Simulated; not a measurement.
**The vacancy V_P in BP (F-43m) at charge +2**

One charge state (+2) of a vacancy in BP (F-43m), run in a cell of 54 host atoms with 1 P taken out.

Main program and level: unnamed code; plane-wave PAW DFT, r2SCAN; relaxation and single points of a defect supercell at fixed charge in a uniform background.

**1. The starting structure**

The cell holds 53 atoms: 27 B and 26 P. Its edges and angles: a = 9.767 Å, b = 9.767 Å, c = 9.767 Å, α = 60.0°, β = 60.0°, γ = 60.0°. It derives from BP (space group F-43m). Nearest the centre at fractional (0.250, 0.583, 0.583): B34 at 1.99 Å, B16 at 1.99 Å, B28 at 1.99 Å, B32 at 1.99 Å, P15 at 3.26 Å, P11 at 3.26 Å, P27 at 3.26 Å, P21 at 3.26 Å. The cell carries charge +2.

The host's dielectric constants go in as inputs: 9.31 for the electrons alone, 9.42 with the ions, computed on the host (DFPT, PBEsol, on the r2SCAN cell), and a cell off the functional's own equilibrium shifts the ionic part.

The relaxed host is scaled by +1.5 % along all axes; the dielectric constants are those of the unstrained host.

The cell's shortest repeat is 9.8 Å.

The run is spin-polarised, with the moment locked to 1 μB.

**2. Geometry, r2SCAN**

Each atom starts 0.05 Å or so off its site in a random direction: a symmetric start keeps its symmetry, and would miss off-centre moves and Jahn–Teller distortions. Forces are taken on a 2×2×2 shifted mesh. The cell holds 2 electrons fewer than the neutral one, with a uniform background that keeps it neutral on the whole. The electron count is odd, so at least one spin is unpaired; this run locks the moment at 1 μB.

The input, qp2_M1.relax/input.yaml:

```yaml
crystal:
  lattice:
    - [0.0, 6.90662457, 6.90662457]
    - [6.90662457, 0.0, 6.90662457]
    - [6.90662457, 6.90662457, 0.0]
  atoms:
    - { symbol: B, position: [0.0, 0.0, 0.0] }
    - { symbol: P, position: [0.25, 0.25, 0.25] }
    - { symbol: B, position: [0.0, 0.0, 0.33333333] }
    - { symbol: P, position: [0.25, 0.25, 0.58333333] }
    - { symbol: B, position: [0.0, 0.0, 0.66666667] }
    - { symbol: P, position: [0.25, 0.25, 0.91666667] }
    - { symbol: B, position: [0.0, 0.33333333, 0.0] }
    - { symbol: P, position: [0.25, 0.58333333, 0.25] }
    - { symbol: B, position: [0.0, 0.33333333, 0.33333333] }
    - { symbol: B, position: [0.0, 0.33333333, 0.66666667] }
    - { symbol: P, position: [0.25, 0.58333333, 0.91666667] }
    - { symbol: B, position: [0.0, 0.66666667, 0.0] }
    - { symbol: P, position: [0.25, 0.91666667, 0.25] }
    - { symbol: B, position: [0.0, 0.66666667, 0.33333333] }
    - { symbol: P, position: [0.25, 0.91666667, 0.58333333] }
    - { symbol: B, position: [0.0, 0.66666667, 0.66666667] }
    - { symbol: P, position: [0.25, 0.91666667, 0.91666667] }
    - { symbol: B, position: [0.33333333, 0.0, 0.0] }
    - { symbol: P, position: [0.58333333, 0.25, 0.25] }
    - { symbol: B, position: [0.33333333, 0.0, 0.33333333] }
    - { symbol: P, position: [0.58333333, 0.25, 0.58333333] }
    - { symbol: B, position: [0.33333333, 0.0, 0.66666667] }
    - { symbol: P, position: [0.58333333, 0.25, 0.91666667] }
    - { symbol: B, position: [0.33333333, 0.33333333, 0.0] }
    - { symbol: P, position: [0.58333333, 0.58333333, 0.25] }
    - { symbol: B, position: [0.33333333, 0.33333333, 0.33333333] }
    - { symbol: P, position: [0.58333333, 0.58333333, 0.58333333] }
    - { symbol: B, position: [0.33333333, 0.33333333, 0.66666667] }
    - { symbol: P, position: [0.58333333, 0.58333333, 0.91666667] }
    - { symbol: B, position: [0.33333333, 0.66666667, 0.0] }
    - { symbol: P, position: [0.58333333, 0.91666667, 0.25] }
    - { symbol: B, position: [0.33333333, 0.66666667, 0.33333333] }
    - { symbol: P, position: [0.58333333, 0.91666667, 0.58333333] }
    - { symbol: B, position: [0.33333333, 0.66666667, 0.66666667] }
    - { symbol: P, position: [0.58333333, 0.91666667, 0.91666667] }
    - { symbol: B, position: [0.66666667, 0.0, 0.0] }
    - { symbol: P, position: [0.91666667, 0.25, 0.25] }
    - { symbol: B, position: [0.66666667, 0.0, 0.33333333] }
    - { symbol: P, position: [0.91666667, 0.25, 0.58333333] }
    - { symbol: B, position: [0.66666667, 0.0, 0.66666667] }
    - { symbol: P, position: [0.91666667, 0.25, 0.91666667] }
    - { symbol: B, position: [0.66666667, 0.33333333, 0.0] }
    - { symbol: P, position: [0.91666667, 0.58333333, 0.25] }
    - { symbol: B, position: [0.66666667, 0.33333333, 0.33333333] }
    - { symbol: P, position: [0.91666667, 0.58333333, 0.58333333] }
    - { symbol: B, position: [0.66666667, 0.33333333, 0.66666667] }
    - { symbol: P, position: [0.91666667, 0.58333333, 0.91666667] }
    - { symbol: B, position: [0.66666667, 0.66666667, 0.0] }
    - { symbol: P, position: [0.91666667, 0.91666667, 0.25] }
    - { symbol: B, position: [0.66666667, 0.66666667, 0.33333333] }
    - { symbol: P, position: [0.91666667, 0.91666667, 0.58333333] }
    - { symbol: B, position: [0.66666667, 0.66666667, 0.66666667] }
    - { symbol: P, position: [0.91666667, 0.91666667, 0.91666667] }
  host:
    repeats: [3, 3, 3]
    atoms:
      - { symbol: B, position: [0.0, 0.0, 0.0] }
      - { symbol: P, position: [0.75, 0.75, 0.75] }
total_charge: 2
basis:
  ecutwfc: 500
  xc_grid: 2
hamiltonian:
  xc: r2scan
  pseudopotentials: { kind: paw, paw: { folder: soft_1 } }
kpoints:
  mp_grid: { grid: [2, 2, 2], shift: [0.5, 0.5, 0.5] }
magnetization:
  spin_polarized: true
  initial_magnetization: 1
  spin_locking: { lock_magnetization: hard }
scf:
  occupations: { method: fixed }
  max_iter: 60
output:
  forces: true
  charged_corrections:
    epsilon: 9.31
    static_epsilon: 9.42
    defect_position: [0.25, 0.583333, 0.583333]
relax:
  f_tol: 0.02
  max_steps: 80
  random_displacement: { amplitude: 0.05, seed: 4836 }
checkpoint:
  write: "../qp2_M1.relax.run"
  compress: false
  write_wavefunctions: true
  write_every: 100000
```

On the command line:

```sh
dft run input.yaml --threads 4 --pin off --max-ram 7536MiB --backend cpu --events-out ev --progress --plain --runs-dir out
```

Numbers of over 12 decimals in the logs are rounded to 6 here.

The program printed:

```text
[... repeated set-up lines and file paths are left out, and long positions are rounded to six places ...]
Warning: This run holds its total moment fixed (magnetization.spin_locking.lock_magnetization: hard) and mixes its density by anderson or broyden (scf.mixing.algorithm, typed or taken by auto). [...]
Engine: dft, x86_64-unknown-linux-gnu
Pseudopotentials: kind: paw
Pseudopotential: B, paw, valence charge 3, recommended cutoff 500 eV (meta_gga), soft_1/B.paw
Pseudopotential: P, paw, valence charge 5, recommended cutoff 500 eV (meta_gga), soft_1/P.paw
Functional definition: r2SCAN
  parameter k0 = 0.174
  parameter k1 = 0.065
  parameter a1 = 4.9479
  exchange = r2scan_x(k0 = k0, k1 = k1, a1 = a1)
  correlation = r2scan_c
Crystal: 53 atoms, lattice volume = 658.912 Å³
Basis set: ecut = 500 eV, 16625 PW (Γ), exchange–correlation on 144×144×144 points (8 copies of the dense FFT grid, shifted against one another)
Bands: 158, of which v1, the nominal top of the filled ones, is band 105 counted from 1 (104 counted from 0)
Symmetry: 1 space group operations
k-points: 4 of 8 (time reversal used)
Non-local potential: B, projectors of the file, l = 0: 2, l = 1: 2, l = 2: 1
Non-local potential: P, projectors of the file, l = 0: 2, l = 1: 2, l = 2: 1
PAW form: soft (Blöchl's): semilocal exchange-correlation on the pseudo side does not see the compensation charge
PAW frozen core: B, regenerated for the run's functional (the file was generated under x = pbe(κ = 0.804, μ = 0.219515), c = pbe(β = 0.066725))
PAW frozen core: P, regenerated for the run's functional (the file was generated under x = pbe(κ = 0.804, μ = 0.219515), c = pbe(β = 0.066725))
PAW one-centre angular grid: B, 302 points (default); XC on 223 of its mesh's 2233 points in the sphere
PAW one-centre angular grid: P, 302 points (default); XC on 160 Gauss nodes
Initial density: superposition of atomic densities (chi_scale 0.1, normalization cell)
Starting moments: Σ|m| = 1 μB on 53 of 53 sites
Initial wavefunctions: pseudopotential atomic-orbital guess
Functional: x = r2scan, c = r2scan; τ floored in thin density (d = 2e-4 eV/Å³)
SCF iter   1: F=—  HF=-24008.409876 eV  |F-HF|=—  |Δ(HF+E_count)|=         —  Δρ=3.93e-2 (↑3.91e-2 ↓3.93e-2)  dr2=4.48e1  dr2_τ=1.12e0  dr2_m=1.63e-2  M=1.000 μB ∫|m|=1.002 μB  β_m=1.20  ethr=3.10e-3  ⟨swp⟩=5.2  Hψ=4735  notcnv=0  defer=393
preconditioner: auto → Resta (q_TF=auto, 2.253 Å⁻¹)  ε∞=4.5  [insulator: Δε(μ)=0.287 eV  Ē_g=11.212 eV  n_scr=136 (ndim 8)  ℏωp=20.9 eV  f_vac=0.000  ε∞_Penn≈4.5]
spin=Collinear: Resta preconditioning applied to the charge; magnetization (m = ρ↑ − ρ↓) channel mixes plain (no charge-response kernel on spin).
SCF iter   2: F=—  HF=-24002.528146 eV  |F-HF|=—  |Δ(HF+E_count)|=    5.88e0  Δρ=2.73e-2 (↑2.73e-2 ↓2.72e-2)  dr2=2.02e1  dr2_τ=4.10e-2  dr2_m=2.60e-4  M=1.000 μB ∫|m|=1.054 μB  β_m=1.20  ethr=3.10e-3  ⟨swp⟩=2.5  Hψ=1930  notcnv=0  defer=410  κ⁻¹=1.0e0(r=1)
SCF iter   3: F=—  HF=-24000.004991 eV  |F-HF|=—  |Δ(HF+E_count)|=    2.52e0  Δρ=9.66e-3 (↑9.66e-3 ↓9.46e-3)  dr2=2.49e0  dr2_τ=8.15e-3  dr2_m=1.14e-2  M=1.000 μB ∫|m|=1.098 μB  β_m=1.20  ethr=3.10e-3  ⟨swp⟩=3.0  Hψ=1754  notcnv=0  defer=406  κ⁻¹=5.6e-2(r=2)
SCF iter   4: F=—  HF=-23999.973645 eV  |F-HF|=—  |Δ(HF+E_count)|=   3.13e-2  Δρ=5.62e-3 (↑5.62e-3 ↓5.60e-3)  dr2=9.52e-1  dr2_τ=2.88e-3  dr2_m=4.01e-4  M=1.000 μB ∫|m|=1.067 μB  β_m=1.20  ethr=1.19e-3  ⟨swp⟩=2.5  Hψ=1171  notcnv=0  defer=408  κ⁻¹=1.6e-2(r=3)
SCF iter   5: F=—  HF=-23999.944961 eV  |F-HF|=—  |Δ(HF+E_count)|=   2.87e-2  Δρ=1.60e-3 (↑1.55e-3 ↓1.60e-3)  dr2=7.33e-2  dr2_τ=2.96e-4  dr2_m=6.97e-4  M=1.000 μB ∫|m|=1.096 μB  β_m=1.20  ethr=4.56e-4  ⟨swp⟩=3.2  Hψ=1834  notcnv=0  defer=412  κ⁻¹=1.1e-3(r=4)
SCF iter   6: F=—  HF=-23999.955340 eV  |F-HF|=—  |Δ(HF+E_count)|=   1.04e-2  Δρ=8.96e-4 (↑8.89e-4 ↓8.96e-4)  dr2=2.18e-2  dr2_τ=8.94e-5  dr2_m=9.33e-5  M=1.000 μB ∫|m|=1.071 μB  β_m=1.20  ethr=3.51e-5  ⟨swp⟩=3.0  Hψ=1457  notcnv=0  defer=412  κ⁻¹=5.3e-4(r=5)
SCF iter   7: F=—  HF=-23999.959827 eV  |F-HF|=—  |Δ(HF+E_count)|=   4.49e-3  Δρ=3.92e-4 (↑3.71e-4 ↓3.92e-4)  dr2=2.41e-3  dr2_τ=4.66e-5  dr2_m=3.87e-5  M=1.000 μB ∫|m|=1.066 μB  β_m=1.20  ethr=1.05e-5  ⟨swp⟩=3.2  Hψ=1708  notcnv=0  defer=412  κ⁻¹=5.1e-5(r=6)
SCF iter   8: F=—  HF=-23999.960620 eV  |F-HF|=—  |Δ(HF+E_count)|=   7.93e-4  Δρ=2.15e-4 (↑2.15e-4 ↓2.09e-4)  dr2=8.24e-4  dr2_τ=1.19e-5  dr2_m=2.87e-6  M=1.000 μB ∫|m|=1.068 μB  β_m=1.20  ethr=1.15e-6  ⟨swp⟩=2.0  Hψ=1893  notcnv=0  defer=412  κ⁻¹=1.4e-5(r=7)
SCF iter   9: F=—  HF=-23999.960969 eV  |F-HF|=—  |Δ(HF+E_count)|=   3.49e-4  Δρ=4.91e-5 (↑4.91e-5 ↓4.00e-5)  dr2=4.47e-5  dr2_τ=3.22e-7  dr2_m=2.51e-6  M=1.000 μB ∫|m|=1.067 μB  β_m=1.20  ethr=3.94e-7  ⟨swp⟩=2.5  Hψ=1790  notcnv=0  defer=412  κ⁻¹=2.0e-6(r=8)
SCF iter  10: F=—  HF=-23999.960998 eV  |F-HF|=—  |Δ(HF+E_count)|=   2.91e-5  Δρ=2.30e-5 (↑2.30e-5 ↓2.15e-5)  dr2=1.28e-5  dr2_τ=1.30e-7  dr2_m=1.12e-7  M=1.000 μB ∫|m|=1.066 μB  β_m=1.20  ethr=4.78e-9  ⟨swp⟩=5.5  Hψ=3970  notcnv=0  κ⁻¹=4.0e-7(r=8)
SCF iter  11: F=—  HF=-23999.960998 eV  |F-HF|=—  |Δ(HF+E_count)|=   2.53e-7  Δρ=1.19e-5 (↑1.15e-5 ↓1.19e-5)  dr2=3.05e-6  dr2_τ=4.08e-8  dr2_m=9.15e-8  M=1.000 μB ∫|m|=1.066 μB  β_m=1.20  ethr=4.78e-9  ⟨swp⟩=4.0  Hψ=3247  notcnv=0  κ⁻¹=1.4e-6(r=8)
SCF iter  12: F=-23999.960999 eV  HF=-23999.960999 eV  |F-HF|=2.20e-7  |Δ(HF+E_count)|=   8.30e-7  Δρ=5.51e-6 (↑5.30e-6 ↓5.51e-6)  dr2=7.32e-7  dr2_τ=6.63e-9  dr2_m=1.53e-8  M=1.000 μB ∫|m|=1.066 μB  ethr=1.46e-9  ⟨swp⟩=4.0  Hψ=2776  notcnv=0
SCF 1 converged in 12 iterations: F = -23999.960999 eV  dr2 = 7.32e-7
  greatest PAW one-centre occupation: 0.762 electrons in one spin orbital (limit 2), on the P atom at site 34 (counted from 0), in its partial waves of l = 0
relax step   1: F+E_penalty+E_count = -23999.96099949 eV  Δ(F+E_penalty+E_count) = +0.000e0 eV  max|allowed force component| = 1.811e0 eV/Å  Δτ_max = 0.0000 Å  (12 SCF iters, dr2 threshold 1.00e-5 eV, accepted)
[... the SCF cycles and remarks between the steps are left out from here to the last step ...]
relax step   2: F+E_penalty+E_count = -24001.67530345 eV  Δ(F+E_penalty+E_count) = -1.714e0 eV  max|allowed force component| = 1.046e0 eV/Å  Δτ_max = 0.1941 Å  (10 SCF iters, dr2 threshold 1.00e-4 eV, accepted)
relax step   3: F+E_penalty+E_count = -24002.16412935 eV  Δ(F+E_penalty+E_count) = -4.888e-1 eV  max|allowed force component| = 4.047e-1 eV/Å  Δτ_max = 0.1951 Å  (9 SCF iters, dr2 threshold 6.83e-5 eV, accepted)
[...]
SCF iter   1: F=—  HF=-24002.221447 eV  |F-HF|=—  |Δ(HF+E_count)|=         —  Δρ=3.47e-5 (↑1.13e-5 ↓3.47e-5)  dr2=1.04e-5  dr2_τ=5.18e-7  dr2_m=1.14e-6  M=1.000 μB ∫|m|=1.153 μB  β_m=1.20  ethr=3.99e-8  ⟨swp⟩=4.0  Hψ=2492  notcnv=0  defer=412
SCF iter   2: F=—  HF=-24002.221451 eV  |F-HF|=—  |Δ(HF+E_count)|=   4.32e-6  Δρ=2.34e-5 (↑1.52e-5 ↓2.34e-5)  dr2=7.95e-6  dr2_τ=1.25e-8  dr2_m=1.32e-7  M=1.000 μB ∫|m|=1.153 μB  β_m=1.20  ethr=4.99e-9  ⟨swp⟩=2.0  Hψ=1990  notcnv=0  defer=412  κ⁻¹=1.0e0(r=1)
SCF iter   3: F=—  HF=-24002.221450 eV  |F-HF|=—  |Δ(HF+E_count)|=   1.14e-6  Δρ=1.17e-5 (↑1.17e-5 ↓8.25e-6)  dr2=1.98e-6  dr2_τ=4.34e-9  dr2_m=2.03e-8  M=1.000 μB ∫|m|=1.153 μB  β_m=1.20  ethr=3.80e-9  ⟨swp⟩=2.0  Hψ=1696  notcnv=0  defer=412  κ⁻¹=2.2e-1(r=2)
SCF iter   4: F=—  HF=-24002.221450 eV  |F-HF|=—  |Δ(HF+E_count)|=   3.05e-7  Δρ=3.32e-6 (↑3.32e-6 ↓2.28e-6)  dr2=7.41e-8  dr2_τ=6.57e-10  dr2_m=3.24e-8  M=1.000 μB ∫|m|=1.153 μB  β_m=1.20  ethr=4.78e-11  ⟨swp⟩=3.0  Hψ=4494  notcnv=0  κ⁻¹=1.5e-2(r=3)
SCF iter   5: F=—  HF=-24002.221450 eV  |F-HF|=—  |Δ(HF+E_count)|=   1.91e-7  Δρ=1.21e-6 (↑1.11e-6 ↓1.21e-6)  dr2=2.62e-8  dr2_τ=5.23e-11  dr2_m=2.85e-10  M=1.000 μB ∫|m|=1.153 μB  β_m=1.20  ethr=3.55e-11  ⟨swp⟩=5.0  Hψ=4031  notcnv=0  κ⁻¹=1.5e-3(r=4)
SCF iter   6: F=-24002.221450 eV  HF=-24002.221450 eV  |F-HF|=1.05e-9  |Δ(HF+E_count)|=   6.18e-9  Δρ=4.77e-7 (↑4.41e-7 ↓4.77e-7)  dr2=3.36e-9  dr2_τ=1.24e-11  dr2_m=8.54e-11  M=1.000 μB ∫|m|=1.153 μB  ethr=1.25e-11  ⟨swp⟩=3.4  Hψ=2788  notcnv=0
SCF 22 converged in 6 iterations: F = -24002.221450 eV  dr2 = 3.36e-9
relax step  22: F+E_penalty+E_count = -24002.22145014 eV  Δ(F+E_penalty+E_count) = -5.309e-6 eV  max|allowed force component| = 4.189e-3 eV/Å  Δτ_max = 0.0002 Å  (6 SCF iters, accepted)
NSCF: frozen V_eff on 4 k-points
the band table was solved once a step of the walk had ended and its energy, with any forces and stress, was formed, with the checks that follow a solve (8013 applications of the Hamiltonian). They found nothing against the state; [...]
iter 1 solved again at ethr=1.61e-12 eV; its pass at ethr=3.10e-3 eV (dr2=3.36e-9 eV) is discarded
SCF iter   1: F=—  HF=-24002.221450 eV  |F-HF|=—  |Δ(HF+E_count)|=         —  Δρ=4.76e-7 (↑4.40e-7 ↓4.76e-7)  dr2=3.34e-9  dr2_τ=1.24e-11  dr2_m=8.22e-11  M=1.000 μB ∫|m|=1.153 μB  β_m=1.20  ethr=1.61e-12  ⟨swp⟩=2.1  Hψ=4346  notcnv=0
SCF iter   2: F=-24002.221450 eV  HF=-24002.221450 eV  |F-HF|=6.26e-10  |Δ(HF+E_count)|=  6.88e-10  Δρ=3.43e-7 (↑3.32e-7 ↓3.43e-7)  dr2=1.90e-9  dr2_τ=3.09e-12  dr2_m=2.98e-12  M=1.000 μB ∫|m|=1.153 μB  ethr=1.60e-12  ⟨swp⟩=2.0  Hψ=2132  notcnv=0
SCF 23 converged in 2 iterations: F = -24002.221450 eV  dr2 = 1.90e-9
NSCF: frozen V_eff on 4 k-points
the band table was solved once a step of the walk had ended and its energy, with any forces and stress, was formed, with the checks that follow a solve (4900 applications of the Hamiltonian). They found nothing against the state; [...]
SCF converged after 2 iterations
Stability not checked: this state was not tested for a lower state beside it, because the mixer in use, unlike msr1, does not test its closes by its own steps (another_mixer; see scf.mixing.algorithm and scf.lower_state_search)
Magnetization: 1.0000 μB (105.0000 up, 104.0000 down)
Absolute magnetization: 1.1559 μB (∫|ρ↑−ρ↓|, with the PAW one-centre terms)
Spin contamination: 0.0141 ħ² per cell (⟨S²⟩ above its minimum at these occupations)
Per-site moments (μB) at R_I (Å): [(0.0039944, 0.819496), (0.00211074, 0.821953), (0.00266795, 0.817826), [... 50 left out ...]
Free energy (F): -24002.221450 eV
Harris-Foulkes:  -24002.221450 eV  (|F-HF|=6.26e-10)
Internal energy: -24002.221450 eV  (E = F + TS)
E sigma→0 (E₀):  -24002.221450 eV
Fermi energy:    7.900538 (↑ 7.940647, ↓ 7.804310) eV
--- Per-component energies (eV) ---
  E_band       = 329.578413
  E_kinetic    = 3086.548122
  E_local      = -2017.150315  (includes V_loc(G=0)·N_el)
  E_nonlocal   = 1013.245521
  E_hartree    = 597.990316
  E_xc         = -2626.190370
  E_vxc        = -2812.355744  (∫ρ·V_xc dr)
  E_paw        = -16861.668465  (= ΣΔE_a)
  E_vpaw       = -264.545832  (= ΣTr[D̂ρ^β])
  E_aug_tail   = 0.000003  (compensation charges beyond the density's cutoff)
  E_vtau       = 127.856135  (kinetic-family band-sum trace: ∫τ·v_τ [+ j·A + Jᵃ·Aᵃ] dr)
  E_ewald      = -7192.136425
  E_core_change = -2.859838  (= ΣΔE_core)
  E_smearing   = -0.000000  (= −TS)
  E_closure    = -0.000000  (closes the sum)
  E_deformation_potential = 30.335186  (in the stress; not in F)
  Σ components = -24002.221450   (vs F -24002.221450, Δ=0.00e0)
--- Forces (eV/Å), atoms counted from 1 ---
  atom   1  B     -0.00169790     0.00244219    -0.00198013
  atom   2  P      0.00191892    -0.00410900     0.00072748
  [... 1 atom left out ...]
  atom   4  P     -0.00078106    -0.00132376    -0.00055728
  [... 3 atoms left out ...]
  atom   8  P      0.00234297    -0.00014768     0.00077199
  [... 4 atoms left out ...]
  atom  13  P      0.00053064     0.00002933    -0.00005714
  [... 1 atom left out ...]
  atom  15  P      0.00070140    -0.00298107     0.00055710
  atom  16  B     -0.00053292     0.00036952    -0.00178024
  [... 4 atoms left out ...]
  atom  21  P     -0.00034429     0.00064079     0.00020073
  [... 3 atoms left out ...]
  atom  25  P      0.00180213    -0.00018494     0.00028211
  [... 2 atoms left out ...]
  atom  28  B      0.00002970     0.00074260    -0.00060333
  [... 3 atoms left out ...]
  atom  32  B     -0.00204594    -0.00080571    -0.00010058
  [... 1 atom left out ...]
  atom  34  B     -0.00024227     0.00340633     0.00029755
  [... 19 atoms left out ...]
  max |Σ_I F_I| component: 4.25e-3 eV/Å
--- Charged-cell corrections in eV (Makov–Payne, q = +2.000 e, ε = 9.420) ---
  F (periodic)     = -24002.221450  (uncorrected; the corrections below are reported, never added to it)
  E_corr1          = +1.014755  (monopole, q²α_M/2εL)
  F Makov-Payne    = -24001.206695  (F + E_corr1; no measured alignment; for a localised charge, not one spread in a band: unchecked)
  no potential alignment in this run, which stands beside a crystal: run the host's input off dft write-host-input, and read the two finished runs by dft place-levels (neither reads a slab, a wire or a sheet, whose cell leaves a vacuum)
--- Band table (eV; the first three rows and the last of 8) ---
  k-point 0 ↑: bands = ["-7.4166", "-6.4518", "-5.8800", "-5.8800", [... 150 left out ...] "14.3930", "14.4535", "14.8235", "14.8278"]
  k-point 1 ↑: bands = ["-7.0946", "-6.7660", "-6.4251", "-6.1758", [... 150 left out ...] "14.4300", "14.5319", "14.6103", "14.6646"]
  [... further k-points left out ...]
--- Relaxed structure (22 steps of the walk, 21 accepted, 0 SCFs on fresh bases) ---
  F+E_penalty+E_count = -24002.22145014 eV   max|allowed force component| = 4.189e-3 eV/Å
  atoms:
    - { symbol: B, position: [-0.001454, 0.000774, 8.335956086705806e-5] }
    - { symbol: P, position: [0.249585, 0.250228, 0.250008] }
    [... 1 atom left out ...]
    - { symbol: P, position: [0.248018, 0.251501, 0.581843] }
    [... 3 atoms left out ...]
    - { symbol: P, position: [0.247956, 0.582152, 0.251178] }
    [... 4 atoms left out ...]
    - { symbol: P, position: [0.247879, 0.918863, 0.251227] }
    [... 1 atom left out ...]
    - { symbol: P, position: [0.248215, 0.918302, 0.582006] }
    - { symbol: B, position: [-0.041632, 0.680736, 0.680329] }
    [... 4 atoms left out ...]
    - { symbol: P, position: [0.584616, 0.251533, 0.581761] }
    [... 3 atoms left out ...]
    - { symbol: P, position: [0.584622, 0.582187, 0.251067] }
    [... 2 atoms left out ...]
    - { symbol: B, position: [0.346431, 0.292769, 0.680274] }
    [... 3 atoms left out ...]
    - { symbol: B, position: [0.346427, 0.680679, 0.292374] }
    [... 1 atom left out ...]
    - { symbol: B, position: [0.345399, 0.679793, 0.679334] }
    [... 19 atoms left out ...]
```

It took 11 min on 4 threads of Intel Xeon Platinum 8375C at 2.90GHz (Ice Lake), shared host; peak memory 3.6 GiB.

[end of part 1 of 2]

[Logs are printed without paths, hosts, clocks, repeated set-up lines and the standing remarks that a program may print on its own settings, such as how far it seeks lower states.]

[Hosts, paths, dates, database ids (printed as entryN), source tags and the programs' standing remarks are cut or masked in the printed files.]

[A defect's name tells the site on which it was built; relaxed atoms can leave that site.]

[For some hosts the program warned that the k-mesh of the response run may be too coarse for force constants and the static dielectric constant; such warnings are not shown here.]
